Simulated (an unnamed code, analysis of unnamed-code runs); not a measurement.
# OV in C (Fd-3m), charge 0

How does the lattice of C (Fd-3m) respond to OV at charge 0, and which states lie at the filling edge? The model is a cell of 64 host atoms with 1 site emptied and 1 O put on a site of the host.

Method: plane-wave PAW DFT, HSE06; relaxation and single points of a defect supercell, in the unnamed code.

In doubt: the hybrid run may have settled on a false gap or state, so the values of those runs are not to be relied on.

## Step 1: Set-up

The cell holds 63 atoms: 62 C and 1 O. Cell: a = 7.108 Å, b = 7.108 Å, c = 7.108 Å, α = 90.0°, β = 90.0°, γ = 90.0°. It derives from C (space group Fd-3m). Nearest the centre at fractional (0.438, 0.438, 0.562): O16 at 0.77 Å, C23 at 1.94 Å, C60 at 1.94 Å, C38 at 1.94 Å, C27 at 1.94 Å, C42 at 1.94 Å, C12 at 1.94 Å, C19 at 2.63 Å.

Known beforehand: the electronic dielectric constant, 5.87, and the static one, 5.87, from a response run on this crystal (DFPT, PBEsol) at that run's own cell.

The cell's shortest repeat is 7.1 Å.

## Step 2: Relaxation, HSE06

Random displacements of about 0.05 Å break the site symmetry at the start, so that the relaxation can reach a distorted minimum if there is one. Forces are taken at the zone centre alone.

Contents of q0.relax_smeared/input.yaml:

```yaml
crystal:
  lattice:
    - [7.107606, 0.0, 0.0]
    - [0.0, 7.107606, 0.0]
    - [0.0, 0.0, 7.107606]
  atoms:
    - { symbol: C, position: [0.0, 0.0, 0.0] }
    - { symbol: C, position: [0.0, 0.25, 0.25] }
    - { symbol: C, position: [0.25, 0.0, 0.25] }
    - { symbol: C, position: [0.25, 0.25, 0.0] }
    - { symbol: C, position: [0.125, 0.125, 0.125] }
    - { symbol: C, position: [0.125, 0.375, 0.375] }
    - { symbol: C, position: [0.375, 0.125, 0.375] }
    - { symbol: C, position: [0.375, 0.375, 0.125] }
    - { symbol: C, position: [0.0, 0.0, 0.5] }
    - { symbol: C, position: [0.0, 0.25, 0.75] }
    - { symbol: C, position: [0.25, 0.0, 0.75] }
    - { symbol: C, position: [0.25, 0.25, 0.5] }
    - { symbol: C, position: [0.125, 0.125, 0.625] }
    - { symbol: C, position: [0.125, 0.375, 0.875] }
    - { symbol: C, position: [0.375, 0.125, 0.875] }
    - { symbol: O, position: [0.375, 0.375, 0.625] }
    - { symbol: C, position: [0.0, 0.5, 0.0] }
    - { symbol: C, position: [0.0, 0.75, 0.25] }
    - { symbol: C, position: [0.25, 0.5, 0.25] }
    - { symbol: C, position: [0.25, 0.75, 0.0] }
    - { symbol: C, position: [0.125, 0.625, 0.125] }
    - { symbol: C, position: [0.125, 0.875, 0.375] }
    - { symbol: C, position: [0.375, 0.625, 0.375] }
    - { symbol: C, position: [0.375, 0.875, 0.125] }
    - { symbol: C, position: [0.0, 0.5, 0.5] }
    - { symbol: C, position: [0.0, 0.75, 0.75] }
    - { symbol: C, position: [0.25, 0.5, 0.75] }
    - { symbol: C, position: [0.25, 0.75, 0.5] }
    - { symbol: C, position: [0.125, 0.625, 0.625] }
    - { symbol: C, position: [0.125, 0.875, 0.875] }
    - { symbol: C, position: [0.375, 0.625, 0.875] }
    - { symbol: C, position: [0.375, 0.875, 0.625] }
    - { symbol: C, position: [0.5, 0.0, 0.0] }
    - { symbol: C, position: [0.5, 0.25, 0.25] }
    - { symbol: C, position: [0.75, 0.0, 0.25] }
    - { symbol: C, position: [0.75, 0.25, 0.0] }
    - { symbol: C, position: [0.625, 0.125, 0.125] }
    - { symbol: C, position: [0.625, 0.375, 0.375] }
    - { symbol: C, position: [0.875, 0.125, 0.375] }
    - { symbol: C, position: [0.875, 0.375, 0.125] }
    - { symbol: C, position: [0.5, 0.0, 0.5] }
    - { symbol: C, position: [0.5, 0.25, 0.75] }
    - { symbol: C, position: [0.75, 0.0, 0.75] }
    - { symbol: C, position: [0.75, 0.25, 0.5] }
    - { symbol: C, position: [0.625, 0.125, 0.625] }
    - { symbol: C, position: [0.625, 0.375, 0.875] }
    - { symbol: C, position: [0.875, 0.125, 0.875] }
    - { symbol: C, position: [0.875, 0.375, 0.625] }
    - { symbol: C, position: [0.5, 0.5, 0.0] }
    - { symbol: C, position: [0.5, 0.75, 0.25] }
    - { symbol: C, position: [0.75, 0.5, 0.25] }
    - { symbol: C, position: [0.75, 0.75, 0.0] }
    - { symbol: C, position: [0.625, 0.625, 0.125] }
    - { symbol: C, position: [0.625, 0.875, 0.375] }
    - { symbol: C, position: [0.875, 0.625, 0.375] }
    - { symbol: C, position: [0.875, 0.875, 0.125] }
    - { symbol: C, position: [0.5, 0.75, 0.75] }
    - { symbol: C, position: [0.75, 0.5, 0.75] }
    - { symbol: C, position: [0.75, 0.75, 0.5] }
    - { symbol: C, position: [0.625, 0.625, 0.625] }
    - { symbol: C, position: [0.625, 0.875, 0.875] }
    - { symbol: C, position: [0.875, 0.625, 0.875] }
    - { symbol: C, position: [0.875, 0.875, 0.625] }
  host:
    repeats: [2, 2, 2]
    atoms:
      - { symbol: C, position: [0.0, 0.0, 0.0] }
      - { symbol: C, position: [0.0, 0.5, 0.5] }
      # ... 6 more atoms of the perfect host
basis:
  ecutwfc: 420
  xc_grid: 2
hamiltonian:
  xc: hse06
kpoints:
  mp_grid: { grid: [1, 1, 1] }
scf:
  occupations: { method: fermi_dirac, width: 0.01 }
  max_iter: 60
output:
  forces: true
  charged_corrections:
    epsilon: 5.87
    static_epsilon: 5.87
    defect_position: [0.4375, 0.4375, 0.5625]
relax:
  f_tol: 0.01
  max_steps: 80
  random_displacement: { amplitude: 0.05, seed: 1698 }
checkpoint:
  write: "../q0.relax_smeared.run"
  compress: false
  write_wavefunctions: true
  write_every: 100000
```

The run is started by

```console
$ dft run input.yaml --threads 4 --pin off --max-ram 11304MiB --backend cpu --events-out ev --progress --plain --runs-dir out
```

Numbers of over 12 decimals in the logs are rounded to 6 here.

Output:

```text
[... repeated set-up lines and file paths are left out, and long positions are rounded to six places ...]
exact exchange: scf.exx.singularity resolves to wigner_seitz, which cuts the screened interaction at the faces of the exchange supercell's Wigner-Seitz cell, so that each pair interacts once, at the shortest of its separations (the periodic images that this [...]
Engine: dft, aarch64-unknown-linux-gnu
Pseudopotentials: kind: paw
Pseudopotential: C, paw, valence charge 4, recommended cutoff 420 eV (normal), C.paw
Pseudopotential: O, paw, valence charge 6, recommended cutoff 420 eV (normal), O.paw
Functional definition: HSE06
  parameter a = 0.25
  parameter omega = 0.11/bohr
  exchange = pbe_x - a*pbe_x_sr(omega) + a*exact_x_sr(omega)
  correlation = pbe_c
Crystal: 63 atoms, lattice volume = 359.062 Å³
Basis set: ecut = 420 eV, 7075 PW (Γ), exchange–correlation on 96×96×96 points (8 copies of the dense FFT grid, shifted against one another)
Bands: 190, of which v1, the nominal top of the filled ones, is band 127 counted from 1 (126 counted from 0)
Symmetry: 1 space group operations
k-points: 1
Non-local potential: C, projectors of the file, l = 0: 2, l = 1: 2, l = 2: 1
Non-local potential: O, projectors of the file, l = 0: 2, l = 1: 2, l = 2: 1
PAW form: soft (Blöchl's): semilocal exchange-correlation on the pseudo side does not see the compensation charge
PAW frozen core: C, regenerated for the run's functional, and the local potential with it (the file was generated under x = pbe(κ = 0.804, μ = 0.219515), c = pbe(β = 0.066725))
PAW frozen core: O, regenerated for the run's functional, and the local potential with it (the file was generated under x = pbe(κ = 0.804, μ = 0.219515), c = pbe(β = 0.066725))
PAW one-centre angular grid: C, 110 points (default); XC on 64 Gauss nodes
PAW one-centre angular grid: O, 110 points (default); XC on 96 Gauss nodes
Initial density: superposition of atomic densities (neutral atoms: chi_scale 0, normalization atom), corrected by the library's trained network
Initial wavefunctions: pseudopotential atomic-orbital guess
Functional: x = pbe(κ = 0.804, μ = 0.219515), c = pbe(β = 0.066725), warm-up for x = pbe(κ = 0.804, μ = 0.219515) + 0.25 (exact − pbe) at short range (hse, ω = 0.207870 Å⁻¹), c = pbe(β = 0.066725); [...]
SCF iter   1: F=—  HF=-16098.966881 eV  |F-HF|=—  |Δ(HF+E_count)|=         —  Δρ=2.18e-2  dr2=3.05e0  ethr=1.77e-3  ⟨swp⟩=12.0  Hψ=1008  notcnv=0
preconditioner: auto → none  [insulator: Δε(μ)=0.061 eV  Ē_g=16.964 eV  σ=0.010 eV  W_gap=0.91  n_scr=92 (ndim 8)  ℏωp=31.2 eV  f_vac=0.000  D(μ)=16.97/eV (n_scr^D=146)]
SCF iter   2: F=—  HF=-16098.801656 eV  |F-HF|=—  |Δ(HF+E_count)|=   1.65e-1  Δρ=2.67e-2  dr2=3.15e0  ethr=1.20e-3  ⟨swp⟩=6.0  Hψ=471  notcnv=0
SCF iter   3: F=—  HF=-16098.653337 eV  |F-HF|=—  |Δ(HF+E_count)|=   1.48e-1  Δρ=1.82e-2  dr2=1.82e0  ethr=1.20e-3  ⟨swp⟩=3.0  Hψ=381  notcnv=0
SCF iter   4: F=—  HF=-16098.586328 eV  |F-HF|=—  |Δ(HF+E_count)|=   6.70e-2  Δρ=7.86e-3  dr2=3.69e-1  ethr=7.17e-4  ⟨swp⟩=2.0  Hψ=380  notcnv=0
SCF iter   5: F=—  HF=-16098.578767 eV  |F-HF|=—  |Δ(HF+E_count)|=   7.56e-3  Δρ=6.73e-3  dr2=1.99e-1  ethr=1.45e-4  ⟨swp⟩=3.0  Hψ=381  notcnv=0
SCF iter   6: F=—  HF=-16098.576268 eV  |F-HF|=—  |Δ(HF+E_count)|=   2.50e-3  Δρ=2.50e-3  dr2=2.61e-2  ethr=7.85e-5  ⟨swp⟩=2.0  Hψ=380  notcnv=0
SCF iter   7: F=—  HF=-16098.575893 eV  |F-HF|=—  |Δ(HF+E_count)|=   3.75e-4  Δρ=1.85e-3  dr2=2.08e-2  ethr=1.03e-5  ⟨swp⟩=4.0  Hψ=403  notcnv=0  defer=14
SCF iter   8: F=—  HF=-16098.575678 eV  |F-HF|=—  |Δ(HF+E_count)|=   2.15e-4  Δρ=1.38e-3  dr2=1.19e-2  ethr=8.17e-6  ⟨swp⟩=6.0  Hψ=359  notcnv=0  defer=2
SCF iter   9: F=—  HF=-16098.575739 eV  |F-HF|=—  |Δ(HF+E_count)|=   6.12e-5  Δρ=1.91e-3  dr2=2.05e-2  ethr=4.67e-6  ⟨swp⟩=3.0  Hψ=327  notcnv=0  defer=2
SCF iter  10: F=—  HF=-16098.575518 eV  |F-HF|=—  |Δ(HF+E_count)|=   2.20e-4  Δρ=6.63e-4  dr2=2.39e-3  ethr=4.67e-6  ⟨swp⟩=7.0  Hψ=326  notcnv=0
SCF iter  11: F=—  HF=-16098.575487 eV  |F-HF|=—  |Δ(HF+E_count)|=   3.13e-5  Δρ=2.81e-4  dr2=5.96e-4  ethr=9.42e-7  ⟨swp⟩=2.0  Hψ=320  notcnv=0
SCF iter  12: F=—  HF=-16098.575476 eV  |F-HF|=—  |Δ(HF+E_count)|=   1.16e-5  Δρ=1.38e-4  dr2=1.41e-4  ethr=2.35e-7  ⟨swp⟩=2.0  Hψ=318  notcnv=0
SCF iter  13: F=—  HF=-16098.575473 eV  |F-HF|=—  |Δ(HF+E_count)|=   2.90e-6  Δρ=5.88e-5  dr2=2.60e-5  ethr=5.55e-8  ⟨swp⟩=2.0  Hψ=318  notcnv=0
SCF iter  14: F=—  HF=-16098.575472 eV  |F-HF|=—  |Δ(HF+E_count)|=   6.18e-7  Δρ=3.25e-5  dr2=7.33e-6  ethr=1.02e-8  ⟨swp⟩=2.0  Hψ=318  notcnv=0
iter 15 solved again at ethr=1.32e-10 eV; its pass at ethr=2.89e-9 eV (dr2=3.34e-7 eV) is discarded
SCF iter  15: F=—  HF=-16098.575472 eV  |F-HF|=—  |Δ(HF+E_count)|=   1.43e-7  Δρ=7.83e-6  dr2=3.28e-7  ethr=1.32e-10  ⟨swp⟩=3.0  Hψ=640  notcnv=0
SCF iter  16: F=—  HF=-16098.575472 eV  |F-HF|=—  |Δ(HF+E_count)|=   1.06e-8  Δρ=6.81e-6  dr2=2.11e-7  ethr=1.29e-10  ⟨swp⟩=2.0  Hψ=318  notcnv=0
SCF iter  17: F=—  HF=-16098.575472 eV  |F-HF|=—  |Δ(HF+E_count)|=  7.39e-10  Δρ=9.84e-6  dr2=4.80e-7  ethr=8.31e-11  ⟨swp⟩=3.0  Hψ=320  notcnv=0  recentre
SCF iter  18: F=—  HF=-16098.575472 eV  |F-HF|=—  |Δ(HF+E_count)|=   6.67e-9  Δρ=8.16e-7  dr2=3.53e-9  ethr=8.31e-11  ⟨swp⟩=2.0  Hψ=318  notcnv=0
SCF iter  19: F=—  HF=-16098.575472 eV  |F-HF|=—  |Δ(HF+E_count)|=  2.51e-10  Δρ=1.16e-6  dr2=7.83e-9  ethr=1.72e-12 (applied; sched 1.39e-12)  ⟨swp⟩=3.0  Hψ=323  notcnv=0
SCF iter  20: F=-16098.575472 eV  HF=-16098.575472 eV  |F-HF|=3.09e-11  |Δ(HF+E_count)|=  9.64e-11  Δρ=1.49e-7  dr2=5.00e-11  ethr=1.69e-12 (applied; sched 1.39e-12)  ⟨swp⟩=2.0  Hψ=318  notcnv=0
SCF 1 converged in 20 iterations: F = -16098.575472 eV  dr2 = 5.00e-11
  greatest PAW one-centre occupation: 0.870 electrons in one spin orbital (limit 2), on the O atom at site 15 (counted from 0), in its partial waves of l = 0
the semilocal start has a gap of 0.006 eV: under exact exchange another state, often on complex orbitals, can lie lower than the one that it leads to. A single point with scf.lower_state_search: full and scf.eigensolver.gamma_real: false can look for it
Initial density: handed on by an earlier stage of this run
Initial wavefunctions: those handed on with the density
Functional: x = pbe(κ = 0.804, μ = 0.219515) + 0.25 (exact − pbe) at short range (hse, ω = 0.207870 Å⁻¹), c = pbe(β = 0.066725); HSE06 as pw.x's `hse` composes it (authors' and Libxc's form: `xc: wpbeh`)
Exchange kernel: α = 0.2500, screened, ω = 0.2079 Å⁻¹, Wigner–Seitz truncation, v(0) = 700.8819 eV·Å³, q-mesh 1×1×1, nearest image of the exchange supercell L = 7.11 Å, pair-density grid 36×36×36, without the augmentation charges, whose exchange is taken in [...]
[...]
SCF iter   4: F=—  HF=-16106.389831 eV  |F-HF|=—  |Δ(HF+E_count)|=   2.27e-4  Δρ=2.07e-4  dr2=2.52e-4  ethr=4.37e-9  ⟨swp⟩=4.0  Hψ=471  notcnv=0
SCF iter   5: F=—  HF=-16106.389809 eV  |F-HF|=—  |Δ(HF+E_count)|=   2.17e-5  Δρ=3.02e-5  dr2=7.69e-6  ethr=4.37e-9  ⟨swp⟩=4.0  Hψ=403  notcnv=0
Mixer restart at iter 5: flushing history
SCF iter   6: F=—  HF=-16106.389818 eV  |F-HF|=—  |Δ(HF+E_count)|=   8.90e-6  Δρ=7.47e-5  dr2=5.06e-5  ethr=1.48e-9  ⟨swp⟩=4.0  Hψ=381  notcnv=0
SCF iter   7: F=—  HF=-16106.389782 eV  |F-HF|=—  |Δ(HF+E_count)|=   3.59e-5  Δρ=1.18e-4  dr2=1.80e-4  ethr=1.48e-9  ⟨swp⟩=4.0  Hψ=452  notcnv=0  recentre
SCF iter   8: F=—  HF=-16106.389816 eV  |F-HF|=—  |Δ(HF+E_count)|=   3.46e-5  Δρ=2.56e-5  dr2=2.49e-6  ethr=1.48e-9  ⟨swp⟩=4.0  Hψ=414  notcnv=0
SCF iter   9: F=—  HF=-16106.389817 eV  |F-HF|=—  |Δ(HF+E_count)|=   6.66e-7  Δρ=1.01e-5  dr2=3.26e-7  ethr=5.93e-10  ⟨swp⟩=4.0  Hψ=330  notcnv=0
SCF iter  10: F=-16106.389817 eV  HF=-16106.389817 eV  |F-HF|=2.65e-8  |Δ(HF+E_count)|=   1.64e-8  Δρ=3.00e-6  dr2=4.76e-8  ethr=9.61e-11  ⟨swp⟩=4.0  Hψ=341  notcnv=0
SCF 31 converged in 10 iterations: F = -16106.389817 eV  dr2 = 4.76e-8
  Residual-converged pass: ⟨swp⟩=3.0  Hψ=323  notcnv=0  max |occ|·‖R‖ = 6.3e-6 eV (tolerance 6.7e-6 eV)  dr2=4.85e-8  dr2_onsite=4.04e-10  max |Δocc| = 4.6e-17
hybrid outer 1: dexx = +2.737e-4 eV, tail = 2.68e-7 eV
SCF iter   1: F=—  HF=-16106.389811 eV  |F-HF|=—  |Δ(HF+E_count)|=         —  Δρ=9.18e-6  dr2=7.54e-7  ethr=5.27e-10  ⟨swp⟩=9.0  Hψ=608  notcnv=0
SCF iter   2: F=—  HF=-16106.389809 eV  |F-HF|=—  |Δ(HF+E_count)|=   2.28e-6  Δρ=3.44e-5  dr2=1.28e-5  ethr=2.03e-10  ⟨swp⟩=4.0  Hψ=378  notcnv=0  recentre
SCF iter   3: F=—  HF=-16106.389811 eV  |F-HF|=—  |Δ(HF+E_count)|=   2.24e-6  Δρ=1.82e-6  dr2=9.93e-9  ethr=2.03e-10  ⟨swp⟩=4.0  Hψ=362  notcnv=0
SCF iter   4: F=-16106.389811 eV  HF=-16106.389811 eV  |F-HF|=1.93e-9  |Δ(HF+E_count)|=  8.84e-10  Δρ=8.86e-7  dr2=3.30e-9  ethr=3.36e-12  ⟨swp⟩=3.0  Hψ=350  notcnv=0
SCF 32 converged in 4 iterations: F = -16106.389811 eV  dr2 = 3.30e-9
  Residual-converged pass: ⟨swp⟩=3.0  Hψ=324  notcnv=0  max |occ|·‖R‖ = 7.5e-7 eV (tolerance 8.9e-7 eV)  dr2=3.33e-9  dr2_onsite=3.27e-11  max |Δocc| = 2.0e-19
hybrid outer 2: dexx = +9.650e-9 eV, tail = 6.70e-9 eV, Δε = 1.24e-5 eV (about 2.36e-6 eV left of the loop's levels), ΔF = 4.57e-3 eV/Å (tail 3.60e-3)
SCF iter   1: F=—  HF=-16106.389811 eV  |F-HF|=—  |Δ(HF+E_count)|=         —  Δρ=1.47e-6  dr2=1.31e-8  ethr=1.32e-11  ⟨swp⟩=10.0  Hψ=559  notcnv=0
SCF iter   2: F=—  HF=-16106.389811 eV  |F-HF|=—  |Δ(HF+E_count)|=   4.69e-8  Δρ=4.78e-6  dr2=2.50e-7  ethr=4.14e-12  ⟨swp⟩=4.0  Hψ=376  notcnv=0  recentre
SCF iter   3: F=—  HF=-16106.389811 eV  |F-HF|=—  |Δ(HF+E_count)|=   4.58e-8  Δρ=5.55e-7  dr2=7.94e-10  ethr=4.14e-12  ⟨swp⟩=4.0  Hψ=354  notcnv=0
SCF iter   4: F=—  HF=-16106.389811 eV  |F-HF|=—  |Δ(HF+E_count)|=  4.93e-10  Δρ=5.30e-7  dr2=2.74e-9  ethr=1.76e-12 (applied; sched 1.00e-12)  ⟨swp⟩=2.0  Hψ=317  notcnv=0
SCF iter   5: F=—  HF=-16106.389811 eV  |F-HF|=—  |Δ(HF+E_count)|=  5.57e-10  Δρ=2.53e-7  dr2=7.22e-10  ethr=1.79e-12 (applied; sched 1.00e-12)  ⟨swp⟩=4.0  Hψ=323  notcnv=0
SCF iter   6: F=-16106.389811 eV  HF=-16106.389811 eV  |F-HF|=4.37e-11  |Δ(HF+E_count)|=  1.76e-10  Δρ=9.99e-8  dr2=1.02e-10  ethr=1.76e-12 (applied; sched 1.00e-12)  ⟨swp⟩=2.0  Hψ=317  notcnv=0
SCF 33 converged in 6 iterations: F = -16106.389811 eV  dr2 = 1.02e-10
  Residual-converged pass: ⟨swp⟩=3.0  Hψ=314  notcnv=0  max |occ|·‖R‖ = 2.4e-7 eV (tolerance 2.5e-7 eV)  dr2=1.01e-10  dr2_onsite=4.97e-13  max |Δocc| = 7.2e-21
hybrid outer 3: dexx = +6.530e-10 eV, tail = 2.06e-10 eV, Δε = 6.87e-6 eV (about 1.66e-6 eV left of the loop's levels), ΔF = 9.77e-5 eV/Å (tail 6.88e-4)
The gap between the highest filled level (band 126 at k=0, 15.322 eV) and the lowest unfilled level (band 127 at k=0, 15.768 eV) of the accepted state, 0.446 eV, is smaller than 0.488 eV, by which the exchange kernel's term at q+G=0 lowers a full level on [...]
relax step   9: F+E_penalty+E_count = -16106.38981116 eV  Δ(F+E_penalty+E_count) = -3.174e-5 eV  max|allowed force component| = 4.484e-3 eV/Å  Δτ_max = 0.0010 Å  (20 SCF iters, accepted)
hybrid SCF converged: 3 outer / 20 inner (+0 warm-up), last move |dexx| = 6.53e-10 eV, tail = 2.06e-10 eV
Stability not checked: this state was not tested for a lower state beside it, because the functional holds exact exchange (a hybrid, or Hartree-Fock), whose exchange loop this test does not read (fock_operator; see scf.lower_state_search)
Free energy (F): -16106.389811 eV
Harris-Foulkes:  -16106.389811 eV  (|F-HF|=4.37e-11)
Internal energy: -16106.389811 eV  (E = F + TS)
E sigma→0 (E₀):  -16106.389811 eV
Fermi energy:    15.544811 eV
--- Per-component energies (eV) ---
  E_band       = 674.934708
  E_kinetic    = 5914.413137
  E_local      = -4234.536421  (includes V_loc(G=0)·N_el)
  E_nonlocal   = 1670.884519
  E_hartree    = 994.373932
  E_xc         = -2506.077136
  E_vxc        = -3081.445501  (∫ρ·V_xc dr)
  E_exx        = -587.290060  (= α·E_x^exact, valence–valence)
  E_paw        = -6313.026902  (= ΣΔE_a)
  E_vpaw       = -408.551681  (= ΣTr[D̂ρ^β])
  E_aug_tail   = 0.002911  (compensation charges beyond the density's cutoff)
  E_ewald      = -11044.039600
  E_core_change = -1.094191  (= ΣΔE_core)
  E_smearing   = -0.000000  (= −TS)
  E_closure    = -0.000000  (closes the sum)
  Σ components = -16106.389811   (vs F -16106.389811, Δ=0.00e0)
--- Forces (eV/Å), atoms counted from 1 ---
  atom   1  C      0.00026080    -0.00006842    -0.00013081
  atom   2  C      0.00011328    -0.00040383    -0.00049628
  [... 9 atoms left out ...]
  atom  12  C     -0.00031186    -0.00020429    -0.00166149
  [... 3 atoms left out ...]
  atom  16  O     -0.00207144    -0.00055466     0.00338398
  [... 6 atoms left out ...]
  atom  23  C      0.00229881    -0.00038004     0.00004452
  [... 3 atoms left out ...]
  atom  27  C      0.00307580    -0.00448367    -0.00408571
  [... 3 atoms left out ...]
  atom  31  C     -0.00079900     0.00076267     0.00118716
  [... 6 atoms left out ...]
  atom  38  C      0.00139311     0.00327371     0.00122006
  [... 3 atoms left out ...]
  atom  42  C     -0.00152586     0.00220665    -0.00177358
  [... 14 atoms left out ...]
  atom  57  C     -0.00098585     0.00195115     0.00132584
  atom  58  C      0.00016145     0.00076287     0.00105832
  [... 1 atom left out ...]
  atom  60  C      0.00102890    -0.00348859    -0.00081898
  [... 3 atoms left out ...]
  max |Σ_I F_I| component: 5.14e-6 eV/Å
--- Band table (eV) ---
  k-point 0: bands = ["-14.0135", "-10.7597", "-8.7920", "-8.7474", [... 164 left out ...] "23.6070", "23.8868", "24.1638", "24.2351"]
  guard bands above this table: 18 of the run's 190 bands. The solve was not asked for them (output.publish_guard_bands: true or output.eigenvalues: true publishes all)
--- Relaxed structure (9 steps of the walk, 8 accepted, 0 SCFs on fresh bases) ---
  F+E_penalty+E_count = -16106.38981116 eV   max|allowed force component| = 4.484e-3 eV/Å
  atoms:
    - { symbol: C, position: [-0.000550, -0.001134, -0.000339] }
    - { symbol: C, position: [-0.000904, 0.249182, 0.250354] }
    [... 9 atoms left out ...]
    - { symbol: C, position: [0.244647, 0.245519, 0.499734] }
    [... 3 atoms left out ...]
    - { symbol: O, position: [0.360625, 0.362235, 0.638456] }
    [... 6 atoms left out ...]
    - { symbol: C, position: [0.365226, 0.629868, 0.358767] }
    [... 3 atoms left out ...]
    - { symbol: C, position: [0.244667, 0.498577, 0.754440] }
    [... 3 atoms left out ...]
    - { symbol: C, position: [0.376712, 0.622022, 0.872774] }
    [... 6 atoms left out ...]
    - { symbol: C, position: [0.630463, 0.374561, 0.368610] }
    [... 3 atoms left out ...]
    - { symbol: C, position: [0.499402, 0.245500, 0.754474] }
    [... 14 atoms left out ...]
    - { symbol: C, position: [0.502081, 0.744405, 0.745676] }
    - { symbol: C, position: [0.751914, 0.502460, 0.751006] }
    [... 1 atom left out ...]
    - { symbol: C, position: [0.640324, 0.629890, 0.633916] }
    [... 3 atoms left out ...]
```

Run time: 6.2 min. Hardware: 4 threads of Arm Neoverse V1, shared host; peak memory 0.87 GiB.

The steps of the relaxation:

```csv
step,energy less that of the first step (eV),largest force component (eV/Å)
1,0.0000,4.1218
2,-3.9592,1.6937
3,-4.6187,0.5224
4,-4.6591,0.0728
5,-4.6598,0.0404
6,-4.6599,0.0188
7,-4.6600,0.0122
8,-4.6592,0.1053
9,-4.6600,0.0045
```

Relaxation step 8 was tried and not accepted.

The atoms that moved most (Å, from the sites as typed, ahead of the random displacement, the mean shift of all atoms taken out):

```
atom      dx      dy      dz  length
 O16  -0.097  -0.085   0.097   0.162
 C60   0.114   0.040   0.065   0.137
 C23  -0.065   0.040  -0.114   0.137
 C38   0.044   0.003  -0.044   0.062
 C44  -0.026   0.044   0.006   0.051
 C34  -0.006   0.043   0.026   0.051
 C28   0.029  -0.034  -0.020   0.049
 C57   0.020  -0.034  -0.029   0.049
```

The largest force component ends at 0.0045 eV/Å, within the tolerance of 0.01 eV/Å. The energy fell by 4.66 eV, counted from the randomly displaced start.

Neighbours of the ideal centre at the end:

```
atom  distance (Å)
 O16         0.936
 C42         1.979
 C27         1.982
 C12         1.985
 C38         1.995
 C60         2.051
 C23         2.057
 C57         2.581
 C44         2.582
 C28         2.586
 C34         2.586
 C31         2.602
 C45         2.605
 C29         2.606
  C7         2.609
 C46         2.612
```

(Continued in part 2 of 2.)

[Logs are printed without paths, hosts, clocks, repeated set-up lines and the standing remarks that a program may print on its own settings, such as how far it seeks lower states.]

[Hosts, paths, dates, database ids (printed as entryN), source tags and the programs' standing remarks are cut or masked in the printed files.]

[A defect's name tells the site on which it was built; relaxed atoms can leave that site.]

[For some hosts the program warned that the k-mesh of the response run may be too coarse for force constants and the static dielectric constant; such warnings are not shown here.]
